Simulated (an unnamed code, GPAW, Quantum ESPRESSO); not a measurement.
# Li2HfF6: valence-band photoemission, part 7 of 7

Aim: the valence spectrum of Li2HfF6 from He I to hard X-rays, and which orbitals make each feature.

unnamed code, Quantum ESPRESSO 7.5 and GPAW 26.7.0; DFT, PBEsol, plane-wave PAW, default files, scalar-relativistic (the session's first sound run).

So far. Step 4 (With LDA): At this level the gap is 7.43 eV on the path. Step 5 (Quantum ESPRESSO: self-consistent run): At this level the gap is 7.52 eV on the k-mesh of the self-consistent run, which can miss the band edges.

### 9. GPAW, plane waves

This step: DFT, PBEsol, PAW datasets of GPAW, plane waves, scalar-relativistic (GPAW 26.7.0).

GPAW, with its own PAW datasets and plane waves, is a further check on the main run's cell.

run.py reads:

```python
import json
import numpy as np
from ase import Atoms
from ase.parallel import paropen
from gpaw import GPAW, PW, FermiDirac, Mixer, MixerDif, setup_paths

setup_paths.insert(0, '.')
atoms = Atoms(['Hf', 'F', 'F', 'F', 'F', 'F', 'F', 'Li', 'Li'],
              cell=[[4.9748, 0.0, 0.0], [-2.4874, 4.308303, 0.0], [0.0, 0.0, 4.6449]],
              scaled_positions=[[0.0, 0.0, 0.0], [0.0, 0.6722, 0.7446], [0.3278, 0.3278, 0.7446], [0.6722, 0.0, 0.7446], [0.3278, 0.0, 0.2554], [0.6722, 0.6722, 0.2554], [0.0, 0.3278, 0.2554], [0.666667, 0.333333, 0.5], [0.333333, 0.666667, 0.5]],
              pbc=(True, True, True))
params = dict(mode=PW(500),
              xc='PBEsol',
              kpts={'size': (6, 6, 6), 'gamma': True},
              occupations=FermiDirac(0.02),
              nbands=-22,
              maxiter=200,
              txt='gs.txt')
atoms.calc = calc = GPAW(**params)
atoms.get_potential_energy()
ef = calc.get_fermi_level()
nk, ns = len(calc.get_ibz_k_points()), calc.get_number_of_spins()
out = dict(free=atoms.get_potential_energy(force_consistent=True), ef=ef, nel=calc.get_number_of_electrons(), cell=atoms.cell[:], frac=atoms.get_scaled_positions(wrap=False),
           eig=[[calc.get_eigenvalues(k, s) for k in range(nk)] for s in range(ns)], forces=atoms.get_forces(apply_constraint=False))
dense = calc.fixed_density(kpts={'size': (12, 12, 8), 'gamma': True}, txt='dos.txt')
out['eig_dense'] = [[dense.get_eigenvalues(k, s) for k in range(len(dense.get_ibz_k_points()))] for s in range(ns)]
dos = dense.dos(shift_fermi_level=False)
e = ef + np.arange(-28, 12, 0.05)
out['e'], out['dos'] = e - ef, dos.raw_dos(e, width=0.1)
kpts = [[0.0, 0.0, 0.0], [0.05, 0.0, 0.0], [0.1, 0.0, 0.0], [0.15, 0.0, 0.0], ..., [0.333333, 0.333333, 0.0]]  # list cut here
bands = calc.fixed_density(kpts=kpts, symmetry='off', txt='bands.txt', convergence={'bands': -5})
out['band_e'] = [[bands.get_eigenvalues(k, s) for k in range(len(kpts))] for s in range(ns)]
with paropen('out.json', 'w') as f:
    json.dump(out, f, default=lambda a: a.tolist())
```

On the command line:

```console
> gpaw-setup -f PBEsol Hf > setup.log
> gpaw-setup -f PBEsol F > setup.log
> gpaw-setup -f PBEsol Li > setup.log
> OMP_NUM_THREADS=1 mpirun -n 2 gpaw python run.py > run.log
```

Numbers of over 12 decimals in the logs are rounded to 6 here.

What it wrote:

```text
__  _  _
 | _ |_)|_||  |
 |__||  | ||/\| - 26.7.0

units:  Angstrom and eV
cores:  2
OpenMP: True

Versions:

Paths:

Git-hashes:

OMP_NUM_THREADS: 1

Environment variables:
  GPAW_CPUPY:          False
  GPAW_DEBUG:          False
  GPAW_MPI_BACKEND:    cgpaw
  GPAW_MPI_OPTIONS:    None
  GPAW_NO_C_EXTENSION: False
  GPAW_NO_GPU_MPI:     False
  GPAW_TRACE:          False
  GPAW_USE_GPUS:       False

Input parameters:
  mode=PW(ecut=500.0),
  kpts=MonkhorstPack(size=(6, 6, 6), gamma=True),
  maxiter=200,
  nbands=-22,
  occupations=Occupations(name='fermi-dirac', width=0.02, fixmagmom=False),
  xc=XC(name='PBEsol')

Diagonalizing LCAO Hamiltonian
Converting LCAO to pw mode

         F    F
             Li    F
                 FLi
          F
               F
           Hf

Atoms  # Å, Bohr magnetons
|   | symbol |         x |        y |        z |    initial magnetic moments |
|---|--------|-----------|----------|----------|-----------------------------|
| 0 |     Hf |  0.000000 | 0.000000 | 0.000000 | ( 0.0000,  0.0000,  0.0000) |
| 1 |      F | -1.672030 | 2.896041 | 3.458593 | ( 0.0000,  0.0000,  0.0000) |
| 2 |      F |  0.815370 | 1.412262 | 3.458593 | ( 0.0000,  0.0000,  0.0000) |
| 3 |      F |  3.344061 | 0.000000 | 3.458593 | ( 0.0000,  0.0000,  0.0000) |
| 4 |      F |  1.630739 | 0.000000 | 1.186307 | ( 0.0000,  0.0000,  0.0000) |
| 5 |      F |  1.672030 | 2.896041 | 1.186307 | ( 0.0000,  0.0000,  0.0000) |
| 6 |      F | -0.815370 | 1.412262 | 1.186307 | ( 0.0000,  0.0000,  0.0000) |
| 7 |     Li |  2.487402 | 1.436100 | 2.322450 | ( 0.0000,  0.0000,  0.0000) |
| 8 |     Li | -0.000002 | 2.872203 | 2.322450 | ( 0.0000,  0.0000,  0.0000) |

Unit cell  # Å
| periodic |         x |        y |        z |  lengths |     angles |
|----------|-----------|----------|----------|----------|------------|
|      yes |  4.974800 | 0.000000 | 0.000000 | 4.974800 |  90.000000 |
|      yes | -2.487400 | 4.308303 | 0.000000 | 4.974800 |  90.000000 |
|      yes |  0.000000 | 0.000000 | 4.644900 | 4.644900 | 120.000001 |

Number of symmetries: 2
Symmetry operations  # r_c * U_cc + t_c -> r_c
|   | kind |            matrix            |
|---|------|------------------------------|
| 0 |  E   |  1, 0, 0,  0, 1, 0,  0, 0, 1 |
| 1 |  i   | -1, 0, 0,  0,-1, 0,  0, 0,-1 |

BZ-sampling:
  Number of BZ points: 216
  Number of IBZ points: 112

  Monkhorst-Pack size: [6, 6, 6]
  Monkhorst-Pack shift: [0.083333, 0.083333, 0.083333]

K-points  # in reciprocal-cell coordinates
|     |                                coordinates |     weight |
|-----|--------------------------------------------|------------|
|   0 | (  0.00000000,   0.00000000,   0.00000000) | 0.00462963 |
|   1 | (  0.00000000,   0.00000000,   0.16666667) | 0.00925926 |
|   2 | (  0.00000000,   0.00000000,   0.33333333) | 0.00925926 |
|   3 | (  0.00000000,   0.00000000,   0.50000000) | 0.00462963 |
|   4 | (  0.00000000,   0.16666667,  -0.33333333) | 0.00925926 |
|   5 | (  0.00000000,   0.16666667,  -0.16666667) | 0.00925926 |
|   6 | (  0.00000000,   0.16666667,   0.00000000) | 0.00925926 |
|   7 | (  0.00000000,   0.16666667,   0.16666667) | 0.00925926 |
|   8 | (  0.00000000,   0.16666667,   0.33333333) | 0.00925926 |
|   9 | (  0.00000000,   0.16666667,   0.50000000) | 0.00925926 |
| ... |                                            |            |
| 111 | (  0.50000000,   0.50000000,   0.50000000) | 0.00462963 |

Plane wave coefficients: 2547
Cutoff: 500.0 eV

Spin-components: 1 (collinear spins)
Bands:           50
Projectors:      46
Spin-degeneracy: 2
Datatype:        complex128

  Storage: CPU
  Wave functions: 223_552_000 bytes (111_776_000 per core)
  Projectors: 152_015_360 bytes (76_007_680 per core)

Parallelization:
  kpt:    2
  domain: 1
  band:   1

Density:
  Valence electrons: 56.0
  Components: 1
  Grid points: [27 27 24]
  Charge: 0.0  # |e|

Potential:
  Grid points: [27 27 24]

species:
  Hf:
    name:    Hafnium
    Z:       72.0
    valence: 12
    core:    60
    charge:  0.0  # [|e|]
    compensation charges:
      type: gauss
      rc: 0.41  # [Å]
      lmax: 2
    cutoffs:
      filter: 2.36  # [Å]
      core: 4.02  # [Å]
    projectors
    | kind |    occ | energy [eV] | rcut [Å] |
    |------|--------|-------------|----------|
    |   5s |  2.000 |     -66.855 |    1.397 |
    |   6s |  2.000 |      -5.120 |    1.397 |
    |   5p |  6.000 |     -35.615 |    1.307 |
    |   6p |  0.000 |      -1.375 |    1.307 |
    |   5d |  2.000 |      -2.724 |    1.334 |
    |    d |        |      24.487 |    1.334 |

    Using partial waves for Hf as LCAO basis

  F:
    name:    Fluorine
    Z:       9.0
    valence: 7
    core:    2
    charge:  0.0  # [|e|]
    compensation charges:
      type: gauss
      rc: 0.20  # [Å]
      lmax: 2
    cutoffs:
      filter: 1.14  # [Å]
      core: 0.74  # [Å]
    projectors
    | kind |    occ | energy [eV] | rcut [Å] |
    |------|--------|-------------|----------|
    |   2s |  2.000 |     -29.719 |    0.635 |
    |   2p |  5.000 |     -11.050 |    0.635 |
    |    s |        |      -2.507 |    0.635 |
    |    p |        |      16.162 |    0.635 |
    |    d |        |       0.000 |    0.635 |

    Using partial waves for F as LCAO basis

  Li:
    name:    Lithium
    Z:       3.0
    valence: 1
    core:    2
    charge:  0.0  # [|e|]
    compensation charges:
      type: gauss
      rc: 0.33  # [Å]
      lmax: 2
    cutoffs:
      filter: 1.91  # [Å]
      core: 2.55  # [Å]
    projectors
    | kind |    occ | energy [eV] | rcut [Å] |
    |------|--------|-------------|----------|
    |   2s |  1.000 |      -2.822 |    1.058 |
    |   2p |  0.000 |      -1.056 |    1.058 |
    |    s |        |      24.389 |    1.058 |
    |    p |        |      26.155 |    1.058 |
    |    d |        |       0.000 |    1.058 |

    Using partial waves for Li as LCAO basis

Reference energy: -426400.525933  # eV

eigensolver:
  PPCG
  Converge bands: occupied
  niter=2

density mixing:
  MSR1-Mixer
  Pratt-step length: 0.05
  Maximum mixing coefficient: 0.75
  Old densities: 10
  SVD Regularization: 0.005
  Good broyden scale: 1.0
  Trust region scale: 1.0
  Backstep threshold: 4.0
  History deletion threshold: 6.0
  Fourier metric: weight=20.0, sigma=0.015

occupation numbers:
  Fermi-Dirac:
    width: 0.0200  # eV

poisson solver:
  ecut: 4000.0  # eV

xc functional:
  name: PBEsol with 2 nearest neighbor stencil

convergence criteria:
- Maximum [total energy] change in last 3 cyles: 0.0005 eV / valence electron
- Maximum integral of absolute [dens]ity change: 0.0001 electrons / valence electron
- Maximum integral of absolute [eigenst]ate change: 4e-08 eV^2 / valence electron
maximum number of iterations: 200

SCF iterations
|iter     |      energy | eigst |  dens |
|---------|-------------|-------|-------|
|iter:   1|  -57.425989 | -0.24 |       |
|iter:   2|  -56.472582 | -1.98 | -1.01 |
|iter:   3|  -53.680875 | -1.04 | -1.07 |
|iter:   4|  -53.712621 | -3.24 | -1.57 |
|iter:   5|  -53.739026 | -3.45 | -1.82 |
|iter:   6|  -53.739352c| -5.02 | -2.93 |
|iter:   7|  -53.739407c| -6.02 | -3.35 |
|iter:   8|  -53.739407c| -7.44c| -4.13c|

Converged in 8 steps
Energy contributions relative to reference atoms: (reference = -426400.525933)

Energy contributions:
  Kinetic:          52.711596
  Coulomb:         -59.683004
  Zero:              1.378799
  External:          0.000000
  Xc:              -48.146798
  Entropy:          -0.000000
  Spinorbit:         0.000000
  ----------------------------
  Free energy:     -53.739407
  Extrapolated:    -53.739407

dipole moment: (-23.928410, -41.445205, -16.940278)  # |e|*Ang

Fermi level: 2.639
Eigenvalues  # (at kpt = [0.000, 0.000, 0.000])
| band index |      eig [eV] | occ [0-2] |
|------------|---------------|-----------|
|          0 |       -59.221 |     2.000 |
|        ... |               |           |
|         20 |        -1.392 |     2.000 |
|         21 |        -1.304 |     2.000 |
|         22 |        -1.303 |     2.000 |
|         23 |        -0.659 |     2.000 |
|         24 |        -0.659 |     2.000 |
|         25 |        -0.462 |     2.000 |
|         26 |        -0.462 |     2.000 |
|         27 |        -0.381 |     2.000 |
|         28 |         7.400 |     0.000 |
|         29 |         7.405 |     0.000 |
|         30 |         7.405 |     0.000 |
|         31 |         7.838 |     0.000 |
|         32 |        11.043 |     0.000 |
|         33 |        11.043 |     0.000 |
|         34 |        12.476 |     0.000 |
|         35 |        14.737 |     0.000 |
|        ... |               |           |
|         49 |        19.911 |     0.000 |

Gap: 7.460 eV
Transition (v -> c):
  (s=0, k=0, n=27, [0.00, 0.00, 0.00]) -> (s=0, k=108, n=28, [0.50, 0.50, 0.00])
Direct/indirect transitions are different
Direct gap: 7.566 eV
Transition at: (s=0, k=16, n=27, [0.00, 0.50, 0.00])

Forces  # eV/Ang
|        x |        y |        z |
|----------|----------|----------|
|  0.00000 |  0.00000 |  0.00000 |  # Hf   0
| -0.02569 |  0.04315 |  0.02876 |  # F    1
| -0.02540 | -0.04399 |  0.02922 |  # F    2
|  0.05019 | -0.00067 |  0.02877 |  # F    3
| -0.05019 |  0.00067 | -0.02877 |  # F    4
|  0.02540 |  0.04399 | -0.02922 |  # F    5
|  0.02569 | -0.04315 | -0.02876 |  # F    6
| -0.00001 |  0.00000 |  0.00000 |  # Li   7
|  0.00001 | -0.00000 | -0.00000 |  # Li   8

  Init:     5.707  # ╸
  Forces:   1.294  #

Max RSS: 1446.852  # MiB
```

This step gave:

| Quantity | Value |
| --- | --- |
| free energy | -53.7394 eV |
| Fermi energy | 2.639 eV |
| gap on the path | 7.460 eV |
| least direct gap on the path | 7.561 eV |
| valence top on path | 0 eV |
| gap from the DOS mesh | 7.460 eV |

Electronic bands along the path, in eV, zero at the valence-band maximum; v1 is the highest filled band, c1 the lowest empty one:

| point | v4 | v3 | v2 | v1 |
| --- | --- | --- | --- | --- |
| Γ | -0.28 | -0.08 | -0.08 | 0.00 |
| halfway | -0.44 | -0.23 | -0.10 | -0.04 |
| M | -0.33 | -0.24 | -0.14 | -0.11 |
| halfway | -0.31 | -0.17 | -0.13 | -0.11 |
| K | -0.29 | -0.12 | -0.12 | -0.12 |
| halfway | -0.38 | -0.35 | -0.09 | -0.05 |
| Γ | -0.28 | -0.08 | -0.08 | 0.00 |
| halfway | -0.16 | -0.16 | -0.09 | -0.09 |
| A | -0.07 | -0.07 | -0.05 | -0.05 |
| halfway | -0.24 | -0.22 | -0.14 | -0.11 |
| L | -0.31 | -0.31 | -0.29 | -0.23 |
| halfway | -0.35 | -0.30 | -0.27 | -0.26 |
| H | -0.34 | -0.34 | -0.28 | -0.28 |
| halfway | -0.30 | -0.22 | -0.17 | -0.12 |
| A | -0.07 | -0.07 | -0.05 | -0.05 |
| jump to L | -0.31 | -0.31 | -0.29 | -0.23 |
| halfway | -0.32 | -0.32 | -0.17 | -0.09 |
| M | -0.33 | -0.24 | -0.14 | -0.11 |
| jump to H | -0.34 | -0.34 | -0.28 | -0.28 |
| halfway | -0.40 | -0.23 | -0.09 | -0.09 |
| K | -0.29 | -0.12 | -0.12 | -0.12 |

The DOS has structure finer than the step of the table below, so its rows give means over 1 eV, whole bins alone (the curve runs from -21.3 to 7.97 eV). Peaks (eV: height): -19.7: 19.4, -19.1: 22.3, -3.0: 10.5, -2.5: 11.5, -1.9: 9.71, -0.1: 22.6, 7.7: 19.2.

DOS against E, zero at the valence-band maximum; means over each step:

| E (eV) | DOS (states/eV/cell) |
| --- | --- |
| -20 | 5.89 |
| -19 | 6.11 |
| -18 | 0 |
| -17 | 0 |
| -16 | 0 |
| -15 | 0 |
| -14 | 0 |
| -13 | 0 |
| -12 | 0 |
| -11 | 0 |
| -10 | 0 |
| -9 | 0 |
| -8 | 0 |
| -7 | 0 |
| -6 | 0 |
| -5 | 0 |
| -4 | 0 |
| -3 | 6.21 |
| -2 | 8.17 |
| -1 | 12.9 |
| 0 | 8.75 |
| 1 | 0 |
| 2 | 0 |
| 3 | 0 |
| 4 | 0 |
| 5 | 0 |
| 6 | 0 |
| 7 | 0.618 |

### 10. Cross-check between programs

Same cell, functional and SCF mesh; potentials, basis and cutoffs are each program's own. Levels count from each run's own zero.

| quantity | unnamed code | QE | GPAW |
| --- | --- | --- | --- |
| gap on the path (eV) | 7.52 | 7.52 | 7.46 |

### 11. Summary of results

```yaml
least_gap_on_the_mesh_and_the_path: 7.52 eV
strongest_listed_peak_within_13_ev_of_the_zero_at_1486p7_ev: 8.6 eV binding, mostly Hf 4f
strongest_listed_peak_within_13_ev_of_the_zero_at_21p2_ev: 0.2 eV binding, mostly F 2p
hf_5d_centre_of_the_filled_part: -6.09 eV (1.9 states an atom)
hf_4f_centre_of_the_filled_part: -8.56 eV (14.0 states an atom)
pbesol_35_s_on_2_threads: gap 7.52 eV, highest Al Kα peak within 13 eV at 8.6 eV (Hf 4f)
spin_orbit_9p4_min_on_2_threads: gap 7.45 eV, highest Al Kα peak within 13 eV at 7.7 eV (Hf 4f)
lda_34_s_on_2_threads: gap 7.43 eV, highest Al Kα peak within 13 eV at 8.6 eV (Hf 4f)
qe: gap 7.52 eV, highest Al Kα peak within 13 eV at 0.3 eV (F 2p)
```

What this shows: Li2HfF6 is an insulator or semiconductor at the base level (gap 7.52 eV), and its valence spectrum changes with photon energy as the shells' cross sections do. At 1486.7 eV the valence spectrum has its highest listed peak within 13 eV at 8.6 eV (Hf 4f). The shell named is the one with most of the intensity, cross sections included, not always the one with most states there. In the main run, from 1486.7 eV towards hard X-rays the F 2s share grows by 26 points, as its cross section falls more slowly with photon energy than those of the shells it gains on. With spin-orbit coupling on, the gap on the path moves from 7.52 to 7.45 eV. With LDA, the gap on the path moves from 7.52 to 7.43 eV. The plane-wave programs agree on the gap on the path to 0.06 eV. At 21.2 eV the area is led by F 2p (91 %), at 8047.8 eV by Hf 4f (45 %), a shell that the model's window at 21.2 eV leaves out. These are Kohn–Sham levels; self-energy shifts and satellites are missing. Semilocal functionals underbind filled localised shells, so the Hf 4f peak should lie deeper in a measurement, and spin–orbit coupling splits d and f lines of heavy atoms. Each run has its own recipe for the spectra (widths, photon energies, in some runs the light), so peak heights and places can differ between runs for that reason too. Semilocal Kohn–Sham gaps are too small as a rule. Runs of this task that aren't shown: a run on the same cell and settings as one shown (unnamed code).

[Logs are printed without paths, hosts, clocks, repeated set-up lines and the standing remarks that a program may print on its own settings, such as how far it seeks lower states.]

[Hosts, paths, dates, database ids (printed as entryN), source tags and the programs' standing remarks are cut or masked in the printed files.]

[Maps of the electrostatic potential energy from the unnamed code leave out the sawtooth potential of an applied field or a dipole correction, so their vacuum need not be flat; work functions include it.]

[Peak lists hold at most the 14 tallest peaks of each spectrum; further lines can be left out.]
